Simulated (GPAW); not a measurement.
# Cost against accuracy in the optics of AlN

How far do the settings move the optical read-outs of AlN? The cell comes from an older database entry, whose edges can differ from later determinations, mostly by under a per cent.

Calculated with GPAW 26.7.0; DFT, PBE, plane-wave PAW (GPAW data sets), scalar-relativistic, RPA, optical limit.

Most raw output is cut from this account.

The database entry behind the starting cell differs from later determinations by our own check (inner coordinate u about 0.002 short), so it need not match the best structure at ambient conditions.

### 1. The starting structure

Symmetry: P6_3mc, No. 186, hexagonal system. The conventional cell has a = 3.113 Å, b = 3.113 Å, c = 4.981 Å, α = 90.00°, β = 90.00°, γ = 120.00°. Nearest to Al lie 4 N at 1.89 Å. N has 4 Al at 1.89 Å nearest. Farther neighbours and most contacts between anions are not listed.

As a file:

```xyz
4
Lattice="3.1130 0.0000 0.0000 -1.5565 2.6959 0.0000 0.0000 0.0000 4.9810" Properties=species:S:1:pos:R:3 pbc="T T T"
Al    1.5565    0.8986    2.4905
Al    0.0000    1.7973    0.0000
N     1.5565    0.8986    4.3833
N     0.0000    1.7973    1.8928
```

### 2. Bands for the response

The response needs many more empty bands than the density does.

This step: DFT, PBE, plane-wave PAW (GPAW data sets), scalar-relativistic, bands at fixed density (GPAW 26.7.0).

nscf.py reads:

```python
from ase.dft.bandgap import bandgap
from gpaw import GPAW, FermiDirac

calc = GPAW('gs.gpw').fixed_density(kpts={'size': (12, 12, 7), 'gamma': True}, nbands=39, convergence={'bands': 33},
                                    occupations=FermiDirac(0.001), txt='nscf.txt')
print('gap (eV)', bandgap(calc, output=None)[0])
print('direct gap (eV)', bandgap(calc, direct=True, output=None)[0])
print('top band over the Fermi level (eV)', min(calc.get_eigenvalues(kpt=k)[32] for k in range(len(calc.get_ibz_k_points()))) - calc.get_fermi_level())
calc.write('full.gpw', mode='all')
```

The run is started by

```console
OMP_NUM_THREADS=1 python nscf.py
```

Run time: 2.2 min. Hardware: 1 thread of Arm Neoverse V1, shared host; peak memory 0.26 GiB.

Numbers from this step:

```
gap on the k-mesh      : 4.173 eV
direct gap on the mesh : 4.173 eV
```

### 3. Dielectric function, RPA

Local fields let the induced charge screen the field inside the cell, which as a rule lowers ε, most along directions where the density is uneven.

This step: DFT, PBE, plane-wave PAW (GPAW data sets), scalar-relativistic, RPA, optical limit (GPAW 26.7.0).

df.py reads:

```python
from gpaw.response.df import DielectricFunction

df = DielectricFunction('full.gpw', frequencies={'type': 'nonlinear', 'domega0': 0.03, 'omega2': 8},
                        ecut=70,
                        eta=0.12,
                        nbands=33,
                        txt='df.txt')
for direction in ['x', 'z']:
    df.get_dielectric_function(xc='RPA', direction=direction, filename=f'df_{direction}.csv')
```

The run is started by

```console
OMP_NUM_THREADS=1 python df.py
```

Wall time 14 s (1 thread); peak memory 0.27 GiB.

This step gave:

```
electronic dielectric constant ε∞, mean over x, y and z (by symmetry where fewer were run) : 4.315
main peak of Im epsilon, first axis                                                        : 7.969 eV
```

The Im ε has structure finer than the step of the table below, so its rows give means over 0.25 eV, whole bins alone (the curve runs from 0 to 14.0 eV). Peaks (eV: height): E ∥ x 7.966: 8.45, 8.578: 6.49; E ∥ z 6.710: 8.88, 8.767: 4.65, 9.684: 5.68, 11.866: 5.23.

Values under the direct gap are tails of Lorentzian lines. Table of Im ε by photon energy; means over each step:

```csv
photon energy (eV),E ∥ x,E ∥ z
0.25,0.00268,0.00317
0.50,0.00538,0.00638
0.75,0.00818,0.00970
1.00,0.0111,0.0132
1.25,0.0142,0.0169
1.50,0.0175,0.0209
1.75,0.0211,0.0253
2.00,0.0252,0.0303
2.25,0.0297,0.0360
2.50,0.0349,0.0426
2.75,0.0412,0.0507
3.00,0.0487,0.0606
3.25,0.0582,0.0737
3.50,0.0710,0.0926
3.75,0.0903,0.126
4.00,0.128,0.230
4.25,0.261,0.376
4.50,0.373,0.703
4.75,0.777,0.880
5.00,0.940,1.03
5.25,1.06,1.32
5.50,0.999,1.53
5.75,1.81,2.31
6.00,2.40,3.26
6.25,2.66,5.91
6.50,4.25,7.52
6.75,4.92,8.62
7.00,5.73,7.94
7.25,6.57,7.62
7.50,6.57,7.31
7.75,7.37,6.67
8.00,8.07,5.37
8.25,6.13,3.26
8.50,6.18,3.29
8.75,6.06,4.31
9.00,4.86,3.33
9.25,4.36,4.30
9.50,4.01,5.07
9.75,3.58,5.42
10.00,3.73,4.87
10.25,3.81,4.05
10.50,3.78,3.86
10.75,4.18,4.03
11.00,3.98,3.16
11.25,3.51,2.78
11.50,3.47,3.28
11.75,3.97,4.72
12.00,4.05,4.85
12.25,4.05,4.57
12.50,4.30,4.11
12.75,4.21,4.30
13.00,4.25,4.30
13.25,3.81,3.55
13.50,3.56,3.07
13.75,3.58,2.91
```

### 4. Scissors of 2 eV

A scissors shift moves all empty bands up rigidly, as a cheap stand-in for the quasiparticle correction.

Changes to df.py since step 3:

```diff
@@ -6,2 +6,3 @@
                         nbands=33,
+                        eshift=2,
                         txt='df.txt')
```

The run is started by

```console
OMP_NUM_THREADS=1 python df.py
```

Run time: 15 s. Hardware: 1 thread; peak memory 0.27 GiB.

Read-outs, printed or worked out from the files:

- electronic dielectric constant ε∞, mean over x, y and z (by symmetry where fewer were run): 3.726
- main peak of Im epsilon, first axis: 9.968 eV

The runs together, line E ∥ x. Table of Im ε, E ∥ x by photon energy; read off at these points:

```csv
photon energy (eV),base run,scissors of 2 eV
0.00,0,0
0.50,0.00538,0.00270
1.00,0.0111,0.00548
1.50,0.0175,0.00844
2.00,0.0251,0.0117
2.50,0.0349,0.0154
3.00,0.0486,0.0198
3.50,0.0707,0.0251
4.00,0.125,0.0318
4.50,0.343,0.0408
5.00,0.855,0.0539
5.50,0.966,0.0756
6.00,2.46,0.130
6.50,4.36,0.348
7.00,5.70,0.867
7.50,6.58,0.969
8.00,8.34,2.46
8.50,6.34,4.36
8.58,6.49,4.74
9.00,4.88,5.73
9.50,3.99,6.61
10.00,3.73,8.34
10.50,3.73,6.34
10.88,4.33,5.38
11.00,3.99,4.90
11.50,3.43,4.01
12.00,4.02,3.75
12.50,4.35,3.74
13.00,4.36,4.01
13.50,3.53,3.45
```

ε∞ goes from 4.31 to 3.73 and the main peak goes from 7.97 to 9.97 eV, at about the same cost with the bands' step included (this step alone took 15 s, against 14 s).

The most distinct maxima of the Im ε, E ∥ x (base run) lie at 7.97 and 8.58 eV, the highest at 7.97 eV. 

### 5. Scissors of 3 eV

Changes to df.py since step 4:

```diff
@@ -6,3 +6,3 @@
                         nbands=33,
-                        eshift=2,
+                        eshift=3,
                         txt='df.txt')
```

The run is started by

```console
OMP_NUM_THREADS=1 python df.py
```

Elapsed: 15 s, on 1 thread; peak memory 0.27 GiB.

Read-outs, printed or worked out from the files:

```
electronic dielectric constant ε∞, mean over x, y and z (by symmetry where fewer were run) : 3.509
main peak of Im epsilon, first axis                                                        : 10.97 eV
```

The runs together, line E ∥ x. The Im ε, E ∥ x by photon energy; read off at these points:

```csv
photon energy (eV),base run,scissors of 3 eV
0.00,0,0
0.50,0.00538,0.00203
1.00,0.0111,0.00411
1.50,0.0175,0.00630
2.00,0.0251,0.00866
2.50,0.0349,0.0113
3.00,0.0486,0.0142
3.50,0.0707,0.0177
4.00,0.125,0.0218
4.50,0.343,0.0269
5.00,0.855,0.0335
5.50,0.966,0.0424
6.00,2.46,0.0553
6.50,4.36,0.0769
7.00,5.70,0.131
7.50,6.58,0.350
8.00,8.34,0.874
8.50,6.34,0.974
8.58,6.49,1.21
9.00,4.88,2.46
9.50,3.99,4.35
10.00,3.73,5.74
10.50,3.73,6.60
10.88,4.33,8.07
11.00,3.99,8.32
11.50,3.43,6.30
12.00,4.02,4.92
12.50,4.35,4.01
13.00,4.36,3.75
13.50,3.53,3.75
```

ε∞ goes from 4.31 to 3.51 and the main peak goes from 7.97 to 11.0 eV, at about the same cost with the bands' step included (this step alone took 15 s, against 14 s).

The most distinct maxima of the Im ε, E ∥ x (base run) lie at 7.97 and 8.58 eV, the highest at 7.97 eV. 

### 6. ALDA kernel

ALDA on top of RPA lets exchange and correlation respond too.

This step: DFT, PBE, plane-wave PAW (GPAW data sets), scalar-relativistic, linear-response TDDFT with the ALDA kernel, optical limit (GPAW 26.7.0).

df.py reads:

```python
from gpaw.response.df import DielectricFunction

df = DielectricFunction('full.gpw', frequencies={'type': 'nonlinear', 'domega0': 0.03, 'omega2': 8},
                        ecut=70,
                        eta=0.12,
                        nbands=33,
                        txt='df.txt')
for direction in ['x', 'z']:
    df.get_dielectric_function(xc='ALDA', direction=direction, filename=f'df_{direction}.csv')
```

The run is started by

```console
OMP_NUM_THREADS=1 python df.py
```

Wall time 19 s (1 thread); peak memory 0.5 GiB.

Read-outs, printed or worked out from the files:

```
electronic dielectric constant ε∞, mean over x, y and z (by symmetry where fewer were run) : 4.474
main peak of Im epsilon, first axis                                                        : 7.944 eV
```

The runs together, line E ∥ x. Table of Im ε, E ∥ x by photon energy; read off at these points:

```csv
photon energy (eV),base run,ALDA kernel
0.000,0,0
0.250,0.00267,0.00293
0.500,0.00538,0.00591
0.750,0.00817,0.00897
1.000,0.0111,0.0122
1.250,0.0142,0.0156
1.500,0.0175,0.0192
1.750,0.0211,0.0232
2.000,0.0251,0.0277
2.250,0.0297,0.0327
2.500,0.0349,0.0386
2.750,0.0411,0.0455
3.000,0.0486,0.0539
3.250,0.0581,0.0645
3.500,0.0707,0.0788
3.750,0.0896,0.100
4.000,0.125,0.140
4.250,0.256,0.286
4.500,0.343,0.386
4.750,0.874,0.988
5.000,0.855,0.979
5.250,1.05,1.19
5.500,0.966,1.14
5.750,1.83,2.19
6.000,2.46,2.88
6.250,2.54,3.06
6.500,4.36,5.32
6.750,4.96,5.83
7.000,5.70,6.85
7.250,6.64,7.47
7.500,6.58,7.47
7.750,7.32,8.09
7.966,8.45,8.87
8.000,8.34,8.63
8.250,5.96,5.89
8.500,6.34,6.43
8.578,6.49,6.45
8.750,6.16,5.91
9.000,4.88,4.55
9.250,4.35,4.14
9.500,3.99,3.80
9.750,3.60,3.55
10.000,3.73,3.79
10.250,3.79,3.88
10.500,3.73,3.87
10.750,4.20,4.42
10.881,4.33,4.55
11.000,3.99,4.16
11.250,3.50,3.67
11.500,3.43,3.62
11.750,4.01,4.28
12.000,4.02,4.24
12.250,4.02,4.26
12.500,4.35,4.57
12.750,4.16,4.35
13.000,4.36,4.52
13.250,3.79,3.85
13.500,3.53,3.60
13.750,3.58,3.62
```

ε∞ goes from 4.31 to 4.47 and the main peak goes from 7.97 to 7.94 eV, at about the same cost with the bands' step included (this step alone took 19 s, against 14 s).

The most distinct maxima of the Im ε, E ∥ x (base run) lie at 7.97 and 8.58 eV, the highest at 7.97 eV. 

### 7. ALDA kernel with scissors of 0.5 eV

Changes to df.py since step 6:

```diff
@@ -6,2 +6,3 @@
                         nbands=33,
+                        eshift=0.5,
                         txt='df.txt')
```

The run is started by

```console
OMP_NUM_THREADS=1 python df.py
```

It took 19 s on 1 thread; peak memory 0.5 GiB.

This step gave:

```
electronic dielectric constant ε∞, mean over x, y and z (by symmetry where fewer were run) : 4.287
main peak of Im epsilon, first axis                                                        : 8.441 eV
```

The runs together, line E ∥ x. Im ε, E ∥ x against photon energy; read off at these points:

```csv
photon energy (eV),base run,ALDA kernel with scissors of 0.5 eV
0.00,0,0
0.50,0.00538,0.00485
1.00,0.0111,0.00995
1.50,0.0175,0.0156
2.00,0.0251,0.0221
2.50,0.0349,0.0302
3.00,0.0486,0.0407
3.50,0.0707,0.0557
4.00,0.125,0.0804
4.50,0.343,0.142
5.00,0.855,0.388
5.50,0.966,0.983
6.00,2.46,1.14
6.50,4.36,2.89
7.00,5.70,5.31
7.50,6.58,6.87
8.00,8.34,7.48
8.50,6.34,8.63
8.58,6.49,7.80
9.00,4.88,6.41
9.50,3.99,4.56
10.00,3.73,3.80
10.50,3.73,3.79
10.88,4.33,3.86
11.00,3.99,3.88
11.50,3.43,4.18
12.00,4.02,3.64
12.50,4.35,4.25
13.00,4.36,4.58
13.50,3.53,4.51
```

ε∞ goes from 4.31 to 4.29 and the main peak goes from 7.97 to 8.44 eV, at about the same cost with the bands' step included (this step alone took 19 s, against 14 s). Kernel and scissors change together here, so their effects are mixed.

### 8. ALDA kernel with scissors of 1 eV

Changes to df.py since step 7:

```diff
@@ -6,3 +6,3 @@
                         nbands=33,
-                        eshift=0.5,
+                        eshift=1,
                         txt='df.txt')
```

The run is started by

```console
OMP_NUM_THREADS=1 python df.py
```

Run time: 19 s. Hardware: 1 thread; peak memory 0.5 GiB.

This step gave:

- electronic dielectric constant ε∞, mean over x, y and z (by symmetry where fewer were run): 4.121
- main peak of Im epsilon, first axis: 8.943 eV

The runs together, line E ∥ x. Table of Im ε, E ∥ x by photon energy; read off at these points:

```csv
photon energy (eV),base run,ALDA kernel with scissors of 1 eV
0.000,0,0
0.250,0.00267,0.00201
0.500,0.00538,0.00405
0.750,0.00817,0.00612
1.000,0.0111,0.00827
1.250,0.0142,0.0105
1.500,0.0175,0.0129
1.750,0.0211,0.0154
2.000,0.0251,0.0181
2.250,0.0297,0.0211
2.500,0.0349,0.0243
2.750,0.0411,0.0280
3.000,0.0486,0.0321
3.250,0.0581,0.0368
3.500,0.0707,0.0424
3.750,0.0896,0.0491
4.000,0.125,0.0572
4.250,0.256,0.0676
4.500,0.343,0.0817
4.750,0.874,0.103
5.000,0.855,0.143
5.250,1.05,0.289
5.500,0.966,0.388
5.750,1.83,0.976
6.000,2.46,0.984
6.250,2.54,1.19
6.500,4.36,1.14
6.750,4.96,2.18
7.000,5.70,2.88
7.250,6.64,3.06
7.500,6.58,5.31
7.750,7.32,5.83
7.966,8.45,6.40
8.000,8.34,6.86
8.250,5.96,7.45
8.500,6.34,7.46
8.578,6.49,7.67
8.750,6.16,8.06
8.959,5.04,8.89
9.000,4.88,8.62
9.250,4.35,5.91
9.500,3.99,6.37
9.750,3.60,5.94
10.000,3.73,4.55
10.250,3.79,4.14
10.500,3.73,3.80
10.750,4.20,3.56
10.881,4.33,3.51
11.000,3.99,3.79
11.250,3.50,3.88
11.500,3.43,3.90
11.750,4.01,4.41
12.000,4.02,4.18
12.250,4.02,3.68
12.500,4.35,3.62
12.750,4.16,4.29
13.000,4.36,4.25
13.250,3.79,4.27
13.500,3.53,4.58
13.750,3.58,4.37
```

ε∞ goes from 4.31 to 4.12 and the main peak goes from 7.97 to 8.94 eV, at about the same cost with the bands' step included (this step alone took 19 s, against 14 s). Kernel and scissors change together here, so their effects are mixed.

### 9. The ladder

Times include the step that made the bands; memory is that of the last step alone.

Times are for 1 thread of Arm Neoverse V1, shared host. Results by setting:

```csv
no.,run,"electronic dielectric constant ε∞, mean over x, y and z (by symmetry where fewer were run)","main peak of Im epsilon, first axis (eV)",time,memory (GiB)
1,"dielectric function, RPA",4.315,7.969,2.5 min,0.27
2,scissors of 2 eV,3.726,9.968,2.5 min,0.27
3,scissors of 3 eV,3.509,10.97,2.5 min,0.27
4,ALDA kernel,4.474,7.944,2.5 min,0.5
5,ALDA kernel with scissors of 0.5 eV,4.287,8.441,2.5 min,0.5
6,ALDA kernel with scissors of 1 eV,4.121,8.943,2.5 min,0.5
```

### 10. Outcome

| Item | Value |
| --- | --- |
| electronic dielectric constant ε∞, mean over x, y and z (by symmetry where fewer were run) (RPA) | 4.31 |
| main peak of Im epsilon, first axis | 7.97 eV |

ε∞ moves most in “scissors of 3 eV” (-19 %), “scissors of 2 eV” (-14 %) and “ALDA kernel with scissors of 1 eV” (-4 %). It changes by under 1 % in “ALDA kernel with scissors of 0.5 eV”. On the mesh the gap is 4.17 eV and the least direct gap 4.17 eV. Across the runs of step 9 the electronic dielectric constant ε∞, mean over x, y and z (by symmetry where fewer were run) runs from 3.51 (scissors of 3 eV) to 4.47 (ALDA kernel). In the base spectrum excitons and phonon-assisted transitions are missing; PBE gaps are as a rule too small, which pulls the onset down and ε∞ up. The sum runs over mesh points, so small or evenly spaced maxima can still be ripples of the mesh.

[Machine, clock and banner lines and Python warnings are left out of the logs.]

[Logs are printed without paths, hosts, clocks, repeated set-up lines and the standing remarks that a program may print on its own settings, such as how far it seeks lower states.]

[Hosts, paths, dates, database ids (printed as entryN), source tags and the programs' standing remarks are cut or masked in the printed files.]
